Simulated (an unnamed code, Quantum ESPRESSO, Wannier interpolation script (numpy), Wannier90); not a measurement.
# Berry curvature and Hall response of FeCo, part 3 of 4

Aim: the intrinsic anomalous Hall and Nernst conductivities of FeCo, and how far they are converged.

Quantum ESPRESSO and Wannier90; PBEsol, plane waves, spinors with spin–orbit coupling; Wannier interpolation.

So far. Step 2 (The state with spin–orbit coupling): The run ends ferromagnetic, in the typed pattern.

**9. Sums over the zone**

Level of this step: Wannier interpolation of PBEsol plane-wave DFT on spinors with spin-orbit coupling, PseudoDojo norm-conserving fully relativistic potentials; rigid bands, intrinsic parts; majority spin along the axis (Wannier interpolation script (numpy)).

Now the model is summed over the zone. Several meshes show the convergence; the finer ones use the symmetry of the state to skip equivalent points.

A script takes Wannier90's subspace and gauge as they are, with no iterations of its own, and reads the exact spin matrices. Pairs of states closer than 0.02 eV are damped in the spin and orbital sums (the key broadening serves the optics alone). Meshes are rounded to multiples of the Wannier mesh, and the results are averaged over the point group, which imposes its zeros and equalities. Vectors are given as (σ_yz, σ_zx, σ_xy). The axis is that of the majority spin, which the programs print as a positive magnetization (up less down electrons); the magnetic moment of electrons points against their spin, so papers that count along it give the other sign.

Contents of berry.in:

```
seed = w
model = wannier90
reduce_mesh = true
fermi_energy = 18.58383
temperature = 300
threads = 2
electrons = 17
moments = 0.000 -0.000 2.621  -0.000 0.000 1.795
meshes = 18 18 12  36 36 24  54 54 36
outer_window = 9.31 69.14
frozen_window = 9.31 21.58
broadening = 0.05
plane = -0.0 -0.5 -0.5  0 1 0  0 0 1
plane_points = 61
node_window = 0.2
node_mesh = 14
```

Command:

```bash
> python berry.py berry.in
```

Output:

```text
Wannier interpolation of Berry-phase quantities

 bands 74, functions 36, k-points 144 (6 6 4), neighbours 8
 states in the outer window: 61 to 73; frozen: 20 to 24
 subspace: Omega_I = 19.5642 A^2 [...]; least singular value of the projections 2.36e-01; [...]; share on the trial orbitals 0.9816
 total spread 35.8942 A^2
   n      centre (A)                     spread (A^2)
   1    1.4167    0.0000    1.9973     1.6449
   2    1.4167    0.0000    1.9973     1.6774
   3    1.4167    0.0000    1.9973     1.6102
   4    1.4167    0.0000    1.9973     1.6618
   5    1.4167    0.0000    1.9973     1.5737
   6    1.4167    0.0000    1.9973     1.6144
[...]
sums are averaged over 8 operations of the point group (4 with time reversal)
 Fermi level of the model for 17 electrons at 300 K: 18.5517 eV (-32 meV from the typed one)
 model ready after 9 s

 anomalous Hall conductivity at the Fermi level (S/cm)
   mesh            T = 0: yz          zx          xy    |  T: yz          zx          xy       seconds   points summed
   18   18   12          0.0         0.0      -583.4  |         0.0         0.0      -577.1       5.4      3888
   36   36   24          0.0         0.0     -1245.4  |         0.0         0.0      -850.0      10.1      7488
   54   54   36          0.0         0.0      -879.2  |         0.0         0.0      -835.4      24.4     18000
 mesh 18 18 12: spin Hall z:xy x:yz y:zx     -34.6     949.8     676.2; orbital    1556.5     286.5    1968.9; Nernst   0.000   0.000   1.252
 mesh 36 36 24: spin Hall z:xy x:yz y:zx    -200.8     798.7     569.3; orbital    1484.6     421.2    1900.1; Nernst   0.000   0.000   0.889
 mesh 54 54 36: spin Hall z:xy x:yz y:zx    -143.9     834.3     412.2; orbital    1458.5     379.2    1914.8; Nernst   0.000   0.000   0.995
 largest part removed by the averaging on the shifted mesh 18 18 12 (noise of model and mesh): ahc 43, shc 115, ohc 197

 at the Fermi level, T = 300 K: states below 16.997, density of states 1.699 /eV a cell
 anomalous Nernst conductivity yz zx xy (A/(m K)):     0.000     0.000     0.995
 plasma energies xx yy zz (eV):    6.544    6.532    6.202
 spin moment of the model (muB):    0.000    0.000    4.386
 orbital moment about the atoms (muB):   0.0000   0.0000   0.1495
 spin Hall conductivity ((hbar/e) S/cm); rows current, columns field
   x         0.0        0.0        0.0
             0.0        0.0      834.3
             0.0     -274.9        0.0
   y         0.0        0.0     -391.7
             0.0        0.0        0.0
           412.2        0.0        0.0
   z         0.0     -143.9        0.0
           121.9        0.0        0.0
             0.0        0.0        0.0
 orbital (atom-centred) Hall conductivity ((hbar/e) S/cm); rows current, columns field
   x         0.0        0.0        0.0
             0.0        0.0      379.2
             0.0    -1826.5        0.0
   y         0.0        0.0    -2226.6
             0.0        0.0        0.0
          1914.8        0.0        0.0
   z         0.0     1458.5        0.0
         -1353.5        0.0        0.0
             0.0        0.0        0.0
[...]
curvature map on 61 x 61 points: largest |Omega| x y z (A^2)       54.3       19.0      155.2

 touching points of neighbouring bands within 0.2 eV: 28 found (13 s; the search isn't exhaustive)
    k (fractional)              lower band  E-EF (eV)  Chern number
   0.3112   0.3114   0.0000       16      -0.023 line or unresolved
   0.2201   0.0851   0.0000       18      -0.132 line or unresolved
   0.0851   0.2201   0.0000       18      -0.132 line or unresolved
  -0.3507   0.1638  -0.5000       19      -0.031 line or unresolved
   0.1638  -0.3507  -0.5000       19      -0.031 line or unresolved
  -0.0056   0.0159   0.0000       18       0.001 line or unresolved
  -0.0159   0.0115   0.0000       18      -0.017 line or unresolved
  -0.1909   0.3603   0.5000       17      -0.064 line or unresolved
   0.3603  -0.1909   0.5000       17      -0.064 line or unresolved
   0.2587   0.2587   0.2488       17       0.031 line or unresolved
   0.2587   0.2587  -0.2488       17       0.031 line or unresolved
  -0.3081   0.2682  -0.5000       18      -0.151 line or unresolved
   0.2682  -0.3081  -0.5000       18      -0.151 line or unresolved
  -0.0514   0.0937  -0.5000       19      -0.157 line or unresolved
   0.0937  -0.0514  -0.5000       19      -0.157 line or unresolved
  -0.3519   0.1924  -0.5000       19      -0.052 line or unresolved
   0.1924  -0.3519  -0.5000       19      -0.052 line or unresolved
   0.2867  -0.4229   0.0000       16      -0.138 line or unresolved
  -0.4229   0.2867   0.0000       16      -0.138 line or unresolved
  -0.0104  -0.2717   0.0000       18       0.122 line or unresolved
  -0.2717  -0.0104   0.0000       18       0.122 line or unresolved
   0.0276   0.4985   0.4767       16       0.000 line or unresolved
   0.4985   0.0276   0.4767       16       0.000 line or unresolved
  -0.2390   0.2390   0.1930       18       0.173       +1
   0.2390  -0.2390   0.1930       18       0.173       +1
  -0.2390   0.2390  -0.1930       18       0.173       -1
   0.2390  -0.2390  -0.1930       18       0.173       -1
   0.4962  -0.4854   0.0000       15      -0.070 line or unresolved

 done after 69 s
```

The job ended after 69 s (2 threads of Arm Neoverse V1, shared host; peak memory 0.55 GiB; 1.9 min of CPU time).

Counting electrons on the dense mesh moves the Fermi energy by -32 meV from the typed one; the mesh and smearing of the self-consistent run and the miss of the model all enter. All sums of the script use the moved value.

The model follows the run's bands within 1.5 eV of the Fermi energy to 13 meV r.m.s. and 105 meV at worst, inside the 50 and 400 meV that were set as limits.

On the meshes from coarse to fine the Hall conductivity along the spin axis at 300 K reads -577, -850 and -835 S/cm. The last step changes it by about 2 %.

On the meshes from coarse to fine the spin Hall component z:xy at 300 K reads -35, -201 and -144 (hbar/e) S/cm. The last step changes it by about 40 %, so the sum is not converged.

T = 300 K, mesh [54, 54, 36]. The anomalous Hall conductivity, xy by shift of the Fermi energy, zero at the neutral filling:

shift of the Fermi energy (eV), anomalous Hall conductivity, xy (S/cm) and a bar from the least value:
```
    -1.50       -408 ###############
    -1.40       -327 #################
    -1.35       -477 ##############
    -1.25       -633 ###########
    -1.20       -708 ##########
    -1.10       -955 #####
    -1.00       -619 ###########
    -0.95       -532 #############
    -0.85       -572 ############
    -0.75       -894 ######
    -0.70      -1023 ####
    -0.60       -833 #######
    -0.55      -1233 
    -0.45       -866 #######
    -0.35       -683 ##########
    -0.30       -591 ############
    -0.20       -478 ##############
    -0.10       -577 ############
    -0.05       -738 #########
     0.00       -835 #######
     0.05       -896 ######
     0.10      -1078 ###
     0.20       -862 #######
     0.30       -484 ##############
     0.35       -300 #################
     0.45        -76 #####################
     0.55       -247 ##################
     0.60       -308 #################
     0.70       -403 ###############
     0.75       -412 ###############
     0.85       -202 ###################
     0.95       -117 #####################
     1.00        -52 ######################
     1.10        -62 ######################
     1.20        113 #########################
     1.25         51 ########################
     1.35       -107 #####################
     1.40       -138 ####################
     1.50        383 ##############################
```

T = 300 K, mesh [54, 54, 36]. Anomalous Nernst conductivity, xy against shift of the Fermi energy, zero at the neutral filling:

shift of the Fermi energy (eV), anomalous Nernst conductivity, xy (A/(m K)) and a bar from the least value:
```
    -1.50      -4.87 #
    -1.35       1.42 ##########################
    -1.20       1.72 ###########################
    -1.05      -2.65 ##########
    -0.95      -0.25 ####################
    -0.80       2.34 ##############################
    -0.65      -1.84 #############
    -0.50      -3.98 #####
    -0.35      -0.84 #################
    -0.20      -0.24 ####################
    -0.05       1.99 #############################
     0.00       0.99 #########################
     0.05       1.68 ###########################
     0.20      -4.35 ###
     0.35      -2.79 #########
     0.50       1.35 ##########################
     0.65       0.64 #######################
     0.80      -1.66 ##############
     0.95      -1.21 ################
     1.05       0.18 #####################
     1.20      -0.20 ####################
     1.35       0.64 #######################
     1.50      -5.10
```

Bands and moments of 0 K. The anomalous Nernst conductivity, xy by T:

```tsv
T (K)	anomalous Nernst conductivity, xy (A/(m K))
50	0.272
100	-0.299
150	-0.263
200	0.085
300	0.995
400	1.77
500	2.25
```

T = 300 K, mesh [54, 54, 36]. The spin Hall conductivity, z:xy by shift of the Fermi energy, zero at the neutral filling:

shift of the Fermi energy (eV), spin Hall conductivity, z:xy ((hbar/e) S/cm) and a bar from the least value:
```
    -1.50        513 ##############################
    -1.35        125 ############
    -1.20       -115 #
    -1.05        123 ############
    -0.95        269 ###################
    -0.80        262 ###################
    -0.65        198 ################
    -0.50        185 ###############
    -0.35         32 ########
    -0.20        -23 ######
    -0.05       -120 #
     0.00       -144 
     0.05       -142 
     0.20        -66 ####
     0.35         63 #########
     0.50        -13 ######
     0.65        -14 ######
     0.80         -1 #######
     0.95         69 ##########
     1.05         66 ##########
     1.20        217 #################
     1.35         88 ###########
     1.50        274 ###################
```

The orbital current is built from atom-centred L of all projected shells; its size, and at times its sign, hang on that choice and on the model.

T = 300 K, mesh [54, 54, 36]. Table of orbital Hall conductivity, z:xy by shift of the Fermi energy, zero at the neutral filling:

```tsv
shift of the Fermi energy (eV)	orbital Hall conductivity, z:xy ((hbar/e) S/cm)
-1.50	3113
-1.40	3026
-1.30	2555
-1.20	2243
-1.10	2046
-1.00	1867
-0.90	1645
-0.80	1702
-0.65	1526
-0.55	1497
-0.45	1327
-0.35	1177
-0.25	1245
-0.15	1360
-0.05	1426
0.00	1458
0.05	1518
0.15	1620
0.25	1668
0.35	1528
0.45	1374
0.55	963
0.65	727
0.80	410
0.90	378
1.00	928
1.10	1562
1.20	1957
1.30	2259
1.40	2130
1.50	1717
```

Sign(Ω) log10(1 + |Ω|/Å²), Ω along z of the filled states over k along [0.0, 1.0, 0.0] and k along [0.0, 0.0, 1.0].

Ten even steps from '_' (-0.65) to '@' (0.56), each cell a mean:
```
####**++++++++++++++++++--::====::--++++++++++++++++++**####
@@%%****++++******++++==..::====::..==++++******++++****%%@@
@@%%****++++**##**++==--::--====--::--==++**##**++++****%%@@
%%%%******++******##====================##******++******%%%%
%%%%************++++++++++++++++++++++++++++************%%%%
####************++++++++++++++++++++++++++++************####
######**********++++++****++++++++****++++++**********######
######********++++++++****************++++++++********######
****##********++++++++++************++++++++++********##****
****%%****++**++++++++++****####****++++++++++**++****%%****
****@@****++****++++++++++**____**++++++++++****++****@@****
****@@****++****++++++++++**____**++++++++++****++****@@****
****%%****++**++++++++++****####****++++++++++**++****%%****
****##********++++++++++************++++++++++********##****
######********++++++++****************++++++++********######
######**********++++++****++++++++****++++++**********######
####************++++++++++++++++++++++++++++************####
%%%%************++++++++++++++++++++++++++++************%%%%
%%%%******++******##====================##******++******%%%%
@@%%****++++**##**++==--::--====--::--==++**##**++++****%%@@
@@%%****++++******++++==..::====::..==++++******++++****%%@@
####**++++++++++++++++++--::====::--++++++++++++++++++**####
```
Columns: k along [0.0, 1.0, 0.0] from -0.5 to 0.5; rows upwards: k along [0.0, 0.0, 1.0] from -0.5 to 0.5.

Touching points found near the Fermi energy:

```tsv
k1	k2	k3	lower band of the model	E - EF (eV)	Chern number (0: line or unresolved)
0.3112	0.3114	0	16	-0.023	0
0.2201	0.0851	0	18	-0.132	0
0.0851	0.2201	0	18	-0.132	0
-0.3507	0.1638	-0.5	19	-0.031	0
0.1638	-0.3507	-0.5	19	-0.031	0
-0.0056	0.0159	0	18	0.001	0
-0.0159	0.0115	0	18	-0.017	0
-0.1909	0.3603	0.5	17	-0.064	0
0.3603	-0.1909	0.5	17	-0.064	0
0.2587	0.2587	0.2488	17	0.031	0
0.2587	0.2587	-0.2488	17	0.031	0
-0.3081	0.2682	-0.5	18	-0.151	0
0.2682	-0.3081	-0.5	18	-0.151	0
-0.0514	0.0937	-0.5	19	-0.157	0
0.0937	-0.0514	-0.5	19	-0.157	0
-0.3519	0.1924	-0.5	19	-0.052	0
0.1924	-0.3519	-0.5	19	-0.052	0
0.2867	-0.4229	0	16	-0.138	0
-0.4229	0.2867	0	16	-0.138	0
-0.0104	-0.2717	0	18	0.122	0
-0.2717	-0.0104	0	18	0.122	0
0.0276	0.4985	0.4767	16	0	0
0.4985	0.0276	0.4767	16	0	0
-0.239	0.239	0.193	18	0.173	1
0.239	-0.239	0.193	18	0.173	1
-0.239	0.239	-0.193	18	0.173	-1
0.239	-0.239	-0.193	18	0.173	-1
0.4962	-0.4854	0	15	-0.07	0
```

Lorentzian half width 0.05 eV; sound only where both levels lie in the frozen window. Table of interband conductivity by photon energy:

```tsv
photon energy (eV)	Re xx (S/cm)	Re yy (S/cm)	Re zz (S/cm)	Re xy (S/cm)	Im xy (S/cm)
0.000	2501	2842	6597	-630	0
0.500	2615	3153	2703	-267	-90
1.000	4365	4307	3936	-217	-152
1.500	6320	5398	5853	-208	-218
2.000	6725	6880	6704	-107	-335
2.500	6845	7467	8103	59	-278
3.000	7673	7055	7655	89	-154
3.500	6563	7096	6642	96	-123
4.000	4245	4296	4659	86	-91
4.500	3257	2867	3021	82	-64
5.000	3095	2837	2915	70	-53
5.500	3149	3129	3129	83	-47
6.000	2788	2983	2897	104	-35
```

(Part 3 of 4 ends here.)

[Logs and program files are shortened in this print: banners, set-up blocks, solver, clock and traceback lines can be left out without a mark of their own.]

[Logs are printed without paths, hosts, clocks, repeated set-up lines and the standing remarks that a program may print on its own settings, such as how far it seeks lower states.]

[Hosts, paths, dates, database ids (printed as entryN), source tags and the programs' standing remarks are cut or masked in the printed files.]

[Where a cell is said to come from a database of computed structures, the database is the Materials Project.]

[Lattice constants of own cells that a recipe calls measured were typed without a cited source.]

[This study's Quantum ESPRESSO runs used version 7.5.]
